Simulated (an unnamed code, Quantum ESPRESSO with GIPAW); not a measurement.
# NMR of Ge3SiLi4O4N4, a substituted cell of LiSiNO

The structure was built from a prototype and need not be the compound's stable phase.

Which local units give which NMR lines? A small periodic model is made and every site computed. The system is Ge3SiLi4O4N4, made from LiSiNO: 3 of 4 Si replaced by Ge at random.

### 1. Relaxation by DFT

NMR parameters follow bond lengths and angles closely, so the start is relaxed by DFT first. Cell and atoms are free.

This step: DFT, PBE, plane-wave PAW, default files, scalar-relativistic, relaxation (unnamed code).

input.yaml reads:

```yaml
crystal:
  lattice:
    - [5.257372, 0.0, 0.0]
    - [0.0, 6.434132, 0.0]
    - [0.0, 0.0, 4.812258]
  atoms:
    - { symbol: Ge, position: [0.579091, 0.876962, 0.009013] }
    - { symbol: Ge, position: [0.925699, 0.877793, 0.510035] }
    - { symbol: Ge, position: [0.414274, 0.11797, 0.500488] }
    - { symbol: Si, position: [0.084944, 0.124143, 0.009886] }
    - { symbol: Li, position: [0.108452, 0.605126, 0.005276] }
    - { symbol: Li, position: [0.896164, 0.386948, 0.498175] }
    - { symbol: Li, position: [0.387511, 0.614454, 0.481873] }
    - { symbol: Li, position: [0.588511, 0.386724, 0.00156] }
    - { symbol: O, position: [0.538833, 0.342046, 0.592131] }
    - { symbol: O, position: [0.955364, 0.345416, 0.094969] }
    - { symbol: O, position: [0.466417, 0.66101, 0.086706] }
    - { symbol: O, position: [0.039526, 0.662214, 0.597898] }
    - { symbol: "N", position: [0.890545, 0.915261, 0.13957] }
    - { symbol: "N", position: [0.110314, 0.088954, 0.655999] }
    - { symbol: "N", position: [0.605249, 0.907979, 0.655715] }
    - { symbol: "N", position: [0.39214, 0.094136, 0.149609] }
kpoints:
  mp_grid: { grid: [2, 2, 2] }
scf:
  occupations: { method: fermi_dirac, width: 0.05 }
hamiltonian:
  xc: pbe
output:
  forces: true
  stress: true
relax:
  f_tol: 0.03
  max_steps: 100
  escape_saddle: false
  cell: { stress_tol: 0.3, fix: [] }
```

On the command line:

```sh
$ dft run input.yaml --threads 4 --pin off --max-ram 8192MiB --backend cpu --events-out ev --progress --plain --runs-dir out
```

Numbers of over 12 decimals in the logs are rounded to 6 here.

Output:

```text
Engine: dft, aarch64-unknown-linux-gnu
Pseudopotentials: kind: paw
Pseudopotential: Ge, paw, valence charge 14, recommended cutoff 420 eV (normal), Ge.paw
Pseudopotential: Si, paw, valence charge 4, recommended cutoff 420 eV (normal), Si.paw
Pseudopotential: Li, paw, valence charge 3, recommended cutoff 420 eV (normal), Li.paw
Pseudopotential: O, paw, valence charge 6, recommended cutoff 420 eV (normal), O.paw
Pseudopotential: N, paw, valence charge 5, recommended cutoff 420 eV (normal), N.paw
Functional definition: PBE
  parameter kappa = 0.804
  parameter beta = 0.066725
  exchange = pbe_x(kappa = kappa, mu = beta*pi^2/3)
  correlation = pbe_c(beta = beta)
Crystal: 16 atoms, lattice volume = 162.782 Å³
Basis set: ecut = 420 eV, 3177 PW (Γ), exchange–correlation on 72×90×72 points (8 copies of the dense FFT grid, shifted against one another)
Bands: 67, of which v1, the nominal top of the filled ones, is band 51 counted from 1 (50 counted from 0)
Symmetry: 1 space group operations
Space group: P1 (ITA 1), of the structure as read, at distance tolerance 5.5e-5 Å
k-points: 8
Non-local potential: Ge, projectors of the file, l = 0: 2, l = 1: 2, l = 2: 3, l = 3: 1
Non-local potential: Si, projectors of the file, l = 0: 2, l = 1: 2, l = 2: 2
Non-local potential: Li, projectors of the file, l = 0: 3, l = 1: 2, l = 2: 1
Non-local potential: O, projectors of the file, l = 0: 2, l = 1: 2, l = 2: 1
Non-local potential: N, projectors of the file, l = 0: 2, l = 1: 2, l = 2: 1
PAW form: soft (Blöchl's): semilocal exchange-correlation on the pseudo side does not see the compensation charge
PAW one-centre angular grid: Ge, 590 points (default); XC on 64 Gauss nodes
PAW one-centre angular grid: Si, 110 points (default); XC on 64 Gauss nodes
PAW one-centre angular grid: Li, 110 points (default); XC on 64 Gauss nodes
PAW one-centre angular grid: O, 110 points (default); XC on 64 Gauss nodes
PAW one-centre angular grid: N, 110 points (default); XC on 64 Gauss nodes
Initial density: superposition of atomic densities (neutral atoms: chi_scale 0, normalization atom), corrected by the library's trained network
Initial wavefunctions: pseudopotential atomic-orbital guess
Functional: x = pbe(κ = 0.804, μ = 0.219515), c = pbe(β = 0.066725)
SCF iter   1: F=—  HF=-18153.762660 eV  |F-HF|=—  |Δ(HF+E_count)|=         —  Δρ=2.21e-3  dr2=4.94e-3  ethr=1.77e-3  ⟨swp⟩=5.9  Hψ=2367  notcnv=0  defer=22
preconditioner: auto → Resta (q_TF=auto, 2.524 Å⁻¹)  ε∞=2.9  [insulator: Δε(μ)=4.748 eV  Ē_g=20.260 eV  σ=0.050 eV  W_gap=1.00  n_scr=38 (ndim 8)  ℏωp=28.2 eV  f_vac=0.035  D(μ)=0.00/eV (n_scr^D=0)  ε∞_Penn≈2.9]
SCF iter   2: F=—  HF=-18153.763689 eV  |F-HF|=—  |Δ(HF+E_count)|=   1.03e-3  Δρ=1.11e-3  dr2=8.62e-4  ethr=4.84e-6  ⟨swp⟩=2.0  Hψ=779  notcnv=0  defer=35
SCF iter   3: F=—  HF=-18153.764181 eV  |F-HF|=—  |Δ(HF+E_count)|=   4.93e-4  Δρ=4.87e-4  dr2=2.15e-4  ethr=8.45e-7  ⟨swp⟩=2.0  Hψ=642  notcnv=0  defer=35
SCF iter   4: F=—  HF=-18153.764337 eV  |F-HF|=—  |Δ(HF+E_count)|=   1.56e-4  Δρ=1.02e-4  dr2=1.62e-5  ethr=2.11e-7  ⟨swp⟩=2.0  Hψ=697  notcnv=0  defer=35
SCF iter   5: F=—  HF=-18153.764482 eV  |F-HF|=—  |Δ(HF+E_count)|=   1.45e-4  Δρ=4.42e-5  dr2=2.70e-6  ethr=1.59e-8  ⟨swp⟩=2.0  Hψ=844  notcnv=0  defer=35
SCF iter   6: F=—  HF=-18153.764484 eV  |F-HF|=—  |Δ(HF+E_count)|=   1.47e-6  Δρ=2.39e-5  dr2=8.84e-7  ethr=2.65e-9  ⟨swp⟩=2.0  Hψ=703  notcnv=0  defer=35
SCF iter   7: F=-18153.764484 eV  HF=-18153.764484 eV  |F-HF|=8.02e-9  |Δ(HF+E_count)|=   4.36e-8  Δρ=4.64e-6  dr2=3.98e-8  ethr=9.80e-11  ⟨swp⟩=3.0  Hψ=1874  notcnv=0
SCF 1 converged in 7 iterations: F = -18153.764484 eV  dr2 = 3.98e-8
[...]
relax step   8: F+E_penalty+E_count = -18156.67254790 eV  Δ(F+E_penalty+E_count) = +1.018e-3 eV  max|allowed force component| = 1.869e-2 eV/Å  Δτ_max = 0.0063 Å  P = +0.030 GPa  Ω = 175.174 Å³  energy of the carried Pulay correction = -2.404e-3 eV  (5 SCF iters, dr2 threshold 9.18e-7 eV, accepted)
[...]
relax step   9: F+E_penalty+E_count = -18156.67471604 eV  Δ(F+E_penalty+E_count) = -2.168e-3 eV  max|allowed force component| = 1.860e-2 eV/Å  Δτ_max = 0.0000 Å  P = +0.040 GPa  Ω = 175.174 Å³  stress off target by 5.95e-2 GPa  SCF on the basis re-selected at this cell (its energy is not comparable with the rows above)  (5 SCF iters)
basis re-selected at this cell: Δ(F+E_penalty+E_count) = -2.168e-3 eV, ΔP = +0.010 GPa vs the last step (what re-selecting the basis moved, of the pressure what is left beyond the Pulay correction that the steps carried, after the strain that the cell walked since its last selection, with what the two solves' SCF thresholds leave and, on support functions, any second-order correction that the steps lacked; it is no m [...]
SCF converged after 5 iterations
Free energy (F): -18156.674716 eV
Harris-Foulkes:  -18156.674716 eV  (|F-HF|=1.02e-7)
Internal energy: -18156.674716 eV  (E = F + TS)
E sigma→0 (E₀):  -18156.674716 eV
Fermi energy:    7.259870 eV
--- Per-component energies (eV) ---
  E_band       = -857.194229
  E_kinetic    = 1701.491366
  E_local      = -11253.167618  (includes V_loc(G=0)·N_el)
  E_nonlocal   = 1537.852331
  E_hartree    = 4688.370338
  E_xc         = -864.445987
  E_vxc        = -984.126730  (∫ρ·V_xc dr)
  E_paw        = -7813.441325  (= ΣΔE_a)
  E_vpaw       = -1235.997528  (= ΣTr[D̂ρ^β])
  E_aug_tail   = 0.011159  (compensation charges beyond the density's cutoff)
  E_ewald      = -6153.344981
  E_smearing   = -0.000000  (= −TS)
  E_closure    = -0.000000  (closes the sum)
  Σ components = -18156.674716   (vs F -18156.674716, Δ=0.00e0)
--- Forces (eV/Å), atoms counted from 1 ---
  atom   1  Ge     0.01343468     0.01458394    -0.00179797
  atom   2  Ge    -0.00666826     0.01457243    -0.00311557
  atom   3  Ge     0.00088182    -0.00984495    -0.00014522
  atom   4  Si    -0.00372786     0.01859558    -0.00283162
  atom   5  Li    -0.00146141    -0.00348973    -0.00062576
  atom   6  Li     0.00025687    -0.00408827    -0.00302594
  atom   7  Li    -0.00080258     0.00057201    -0.00045086
  atom   8  Li     0.00563494    -0.00359059    -0.00297219
  atom   9  O     -0.00239661     0.00277578     0.00181251
  atom  10  O      0.00246731    -0.00488716     0.00100984
  atom  11  O      0.00140632    -0.00483072     0.00237235
  atom  12  O     -0.00169515    -0.00556276     0.00452457
  atom  13  N     -0.01013099    -0.00818896     0.00077634
  atom  14  N      0.00014951     0.00066453     0.00582334
  atom  15  N      0.00463390    -0.00606549    -0.00018855
  atom  16  N     -0.00199198    -0.00120693    -0.00119126
  max |Σ_I F_I| component: 2.60e-5 eV/Å
--- Stress (GPa, compression-positive) ---
        0.047022       0.015211       0.001605
        0.015211       0.035994      -0.012470
        0.001605      -0.012469       0.036458
  P = ⅓ Tr σ = 0.0398 GPa (0.398 kbar)
--- Relaxed structure (7 steps of the walk, 7 accepted, 2 SCFs on fresh bases) ---
  F+E_penalty+E_count = -18156.67471604 eV   max|allowed force component| = 1.860e-2 eV/Å   (the final SCF, on the basis selected at the relaxed cell)
  cell:  # Å, volume = 175.1738 Å³
    - [5.401685, 0.00239626, 0.000661524]
    - [0.00293261, 6.509858, 0.00454571]
    - [0.000605516, 0.00339986, 4.981598]
  atoms:
    - { symbol: Ge, position: [0.574328, 0.877681, 0.010628] }
    - { symbol: Ge, position: [0.921549, 0.877494, 0.511012] }
    - { symbol: Ge, position: [0.414959, 0.129959, 0.511563] }
    - { symbol: Si, position: [0.075305, 0.125879, 0.012344] }
    - { symbol: Li, position: [0.103816, 0.603851, -0.00905289] }
    - { symbol: Li, position: [0.901024, 0.388616, 0.491733] }
    - { symbol: Li, position: [0.401938, 0.613496, 0.493556] }
    - { symbol: Li, position: [0.603033, 0.389619, -0.00746701] }
    - { symbol: O, position: [0.556728, 0.359918, 0.601641] }
    - { symbol: O, position: [0.954143, 0.342770, 0.099518] }
    - { symbol: O, position: [0.448809, 0.641731, 0.104837] }
    - { symbol: O, position: [0.054207, 0.642483, 0.599844] }
    - { symbol: N, position: [0.901043, 0.913252, 0.136072] }
    - { symbol: N, position: [0.097420, 0.101278, 0.659707] }
    - { symbol: N, position: [0.594526, 0.898729, 0.635134] }
    - { symbol: N, position: [0.380206, 0.100380, 0.137834] }
```

It took 12 s on 4 threads of Arm Neoverse V2, shared host; peak memory 0.62 GiB; 43 s of CPU time.

The steps of the relaxation:

| step | energy less that of the first step (eV) | largest force component (eV/Å) | pressure (GPa) | volume (Å³) |
| --- | --- | --- | --- | --- |
| 1 | 0.0000 | 8.0964 | 25.01 | 162.78 |
| 2 | -2.2382 | 3.0952 | 9.22 | 170.33 |
| 3 | -2.7830 | 0.7186 | -1.09 | 174.85 |
| 4 | -2.8303 | 0.3666 | -1.22 | 175.74 |
| 5 | -2.8527 | 0.0540 | -0.10 | 174.51 |
| 6 | -2.8540 | 0.0099 | 0.01 | 174.38 |
| 7* | -2.9091 | 0.0098 | 0.49 | 174.38 |
| 8 | -2.9081 | 0.0187 | 0.03 | 175.17 |
| 9* | -2.9102 | 0.0186 | 0.04 | 175.17 |

Relaxation steps marked * repeat the geometry before them on a plane-wave basis chosen anew for their cell, so energy and pressure can jump there.

| cell as run | before | after | change |
| --- | --- | --- | --- |
| a (Å) | 5.257 | 5.402 | +2.7 % |
| b (Å) | 6.434 | 6.510 | +1.2 % |
| c (Å) | 4.812 | 4.982 | +3.5 % |
| α (°) | 90.00 | 89.92 | -0.1 % |
| β (°) | 90.00 | 89.99 | -0.0 % |
| γ (°) | 90.00 | 89.95 | -0.1 % |
| volume (Å³/atom) | 10.17 | 10.95 | +7.6 % |

The atoms that moved most (Å, as changes of fractional coordinates times the final cell):

| atom | dx | dy | dz | length |
| --- | --- | --- | --- | --- |
| O11 | -0.095 | -0.125 | 0.090 | 0.181 |
| O9 | 0.097 | 0.116 | 0.047 | 0.159 |
| O12 | 0.079 | -0.128 | 0.010 | 0.151 |
| N15 | -0.058 | -0.060 | -0.103 | 0.132 |
| N14 | -0.070 | 0.080 | 0.019 | 0.108 |
| Li7 | 0.078 | -0.006 | 0.058 | 0.097 |
| N16 | -0.064 | 0.041 | -0.059 | 0.096 |
| Ge3 | 0.004 | 0.078 | 0.055 | 0.096 |

Final coordinates:

```
Ge Si Li O N
1.0
     5.40168    0.00240    0.00066
     0.00293    6.50986    0.00455
     0.00061    0.00340    4.98160
Ge Si Li O N
3 1 4 4 4
Direct
  0.57433 0.87768 0.01063
  0.92155 0.87749 0.51101
  0.41496 0.12996 0.51156
  0.07531 0.12588 0.01234
  0.10382 0.60385 0.99095
  0.90102 0.38862 0.49173
  0.40194 0.61350 0.49356
  0.60303 0.38962 0.99253
  0.55673 0.35992 0.60164
  0.95414 0.34277 0.09952
  0.44881 0.64173 0.10484
  0.05421 0.64248 0.59984
  0.90104 0.91325 0.13607
  0.09742 0.10128 0.65971
  0.59453 0.89873 0.63513
  0.38021 0.10038 0.13783
```

### 2. Electric field gradients

Quadrupolar couplings follow from the ground-state density, with its shape near the nuclei restored by PAW, so they come from a single point.

This step: DFT, PBE, plane waves, default PAW files, scalar-relativistic, field gradients, on the relaxed atoms.

input.yaml reads:

```yaml
crystal:
  lattice:
    - [5.40168492, 0.00239626, 0.00066152]
    - [0.00293261, 6.50985828, 0.00454571]
    - [0.00060552, 0.00339986, 4.98159837]
  atoms:
    - { symbol: Ge, position: [0.57432827, 0.87768129, 0.01062751] }
    - { symbol: Ge, position: [0.92154859, 0.87749428, 0.51101198] }
    - { symbol: Ge, position: [0.41495859, 0.12995944, 0.5115626] }
    - { symbol: Si, position: [0.07530549, 0.12587855, 0.01234389] }
    - { symbol: Li, position: [0.10381581, 0.60385097, -0.00905289] }
    - { symbol: Li, position: [0.90102412, 0.38861616, 0.49173314] }
    - { symbol: Li, position: [0.40193777, 0.61349623, 0.49355611] }
    - { symbol: Li, position: [0.60303298, 0.38961858, -0.00746701] }
    - { symbol: O, position: [0.55672807, 0.35991794, 0.60164135] }
    - { symbol: O, position: [0.954143, 0.34277024, 0.09951784] }
    - { symbol: O, position: [0.4488089, 0.64173115, 0.10483726] }
    - { symbol: O, position: [0.05420698, 0.6424833, 0.59984399] }
    - { symbol: "N", position: [0.90104325, 0.91325174, 0.13607172] }
    - { symbol: "N", position: [0.09741959, 0.10127756, 0.65970699] }
    - { symbol: "N", position: [0.59452621, 0.89872856, 0.63513434] }
    - { symbol: "N", position: [0.3802064, 0.10038001, 0.13783419] }
kpoints:
  mp_grid: { grid: [3, 3, 3] }
scf:
  occupations: { method: fixed }
hamiltonian:
  xc: pbe
  pseudopotentials: { kind: paw, frozen_core: stored }
output:
  forces: true
  stress: true
  efg:
    quadrupole_moments_barn: { Ge: -0.196, Li: -0.0401, O: -0.02558, "N": 0.02044 }
```

On the command line:

```sh
$ dft run input.yaml --threads 2 --pin off --max-ram 5120MiB --backend cpu --events-out ev --progress --plain --runs-dir out
```

Output:

```text
[... set-up, SCF cycles and energies left out ...]
--- PAW observables at the nuclei: V_zz in 10²¹ V/m², potentials from the cell's mean, atoms counted from 1 ---
  atom   1  Ge V_zz =    -5.380384   η = 0.2038   by run symmetry: allowed   C_q = +25.4990 MHz
            electrostatic potential = -4319.220585 V   contact ρ = none
  atom   2  Ge V_zz =    -5.317711   η = 0.1191   by run symmetry: allowed   C_q = +25.2020 MHz
            electrostatic potential = -4319.227561 V   contact ρ = none
  atom   3  Ge V_zz =    -5.488208   η = 0.1987   by run symmetry: allowed   C_q = +26.0100 MHz
            electrostatic potential = -4319.233932 V   contact ρ = none
  atom   4  Si V_zz =    -2.368869   η = 0.1861   by run symmetry: allowed
            electrostatic potential = -1357.778040 V   contact ρ = none
  atom   5  Li V_zz =    +0.190041   η = 0.2153   by run symmetry: allowed   C_q = -0.1843 MHz
            electrostatic potential = -170.573723 V   contact ρ = none
  atom   6  Li V_zz =    +0.164190   η = 0.3462   by run symmetry: allowed   C_q = -0.1592 MHz
            electrostatic potential = -170.733412 V   contact ρ = none
  atom   7  Li V_zz =    +0.146078   η = 0.2857   by run symmetry: allowed   C_q = -0.1416 MHz
            electrostatic potential = -170.907195 V   contact ρ = none
  atom   8  Li V_zz =    +0.180201   η = 0.2793   by run symmetry: allowed   C_q = -0.1747 MHz
            electrostatic potential = -170.645188 V   contact ρ = none
  atom   9  O  V_zz =   +10.345940   η = 0.0390   by run symmetry: allowed   C_q = -6.3992 MHz
            electrostatic potential = -622.333103 V   contact ρ = none
  atom  10  O  V_zz =    +4.875373   η = 0.1464   by run symmetry: allowed   C_q = -3.0155 MHz
            electrostatic potential = -622.448477 V   contact ρ = none
  atom  11  O  V_zz =   +10.299366   η = 0.0614   by run symmetry: allowed   C_q = -6.3704 MHz
            electrostatic potential = -622.352904 V   contact ρ = none
  atom  12  O  V_zz =   +10.328045   η = 0.0503   by run symmetry: allowed   C_q = -6.3881 MHz
            electrostatic potential = -622.327257 V   contact ρ = none
  atom  13  N  V_zz =    -5.726067   η = 0.3937   by run symmetry: allowed   C_q = -2.8300 MHz
            electrostatic potential = -513.223708 V   contact ρ = none
  atom  14  N  V_zz =    -5.621785   η = 0.3220   by run symmetry: allowed   C_q = -2.7785 MHz
            electrostatic potential = -513.282803 V   contact ρ = none
  atom  15  N  V_zz =    -5.904896   η = 0.0371   by run symmetry: allowed   C_q = -2.9184 MHz
            electrostatic potential = -513.118323 V   contact ρ = none
  atom  16  N  V_zz =    -5.563118   η = 0.3975   by run symmetry: allowed   C_q = -2.7495 MHz
            electrostatic potential = -513.230288 V   contact ρ = none
```

It took 8.8 s on 2 threads of Intel Xeon at 2.30GHz, shared host; peak memory 0.5 GiB.

The largest coupling is 26.0 MHz, on Ge3 (Ge[4]).

(Continued in part 2 of 2.)

[Banner, clock, file and message-heading lines were taken out of the pw.x and gipaw.x logs.]

[Logs are printed without paths, hosts, clocks, repeated set-up lines and the standing remarks that a program may print on its own settings, such as how far it seeks lower states.]

[Hosts, paths, dates, database ids (printed as entryN), source tags and the programs' standing remarks are cut or masked in the printed files.]

[Where a shifted k mesh is named, it is that of the shielding runs; field gradients and relaxations by the unnamed code can have run on the unshifted mesh.]

[This study's Quantum ESPRESSO runs used a patched development version (8.0dev).]
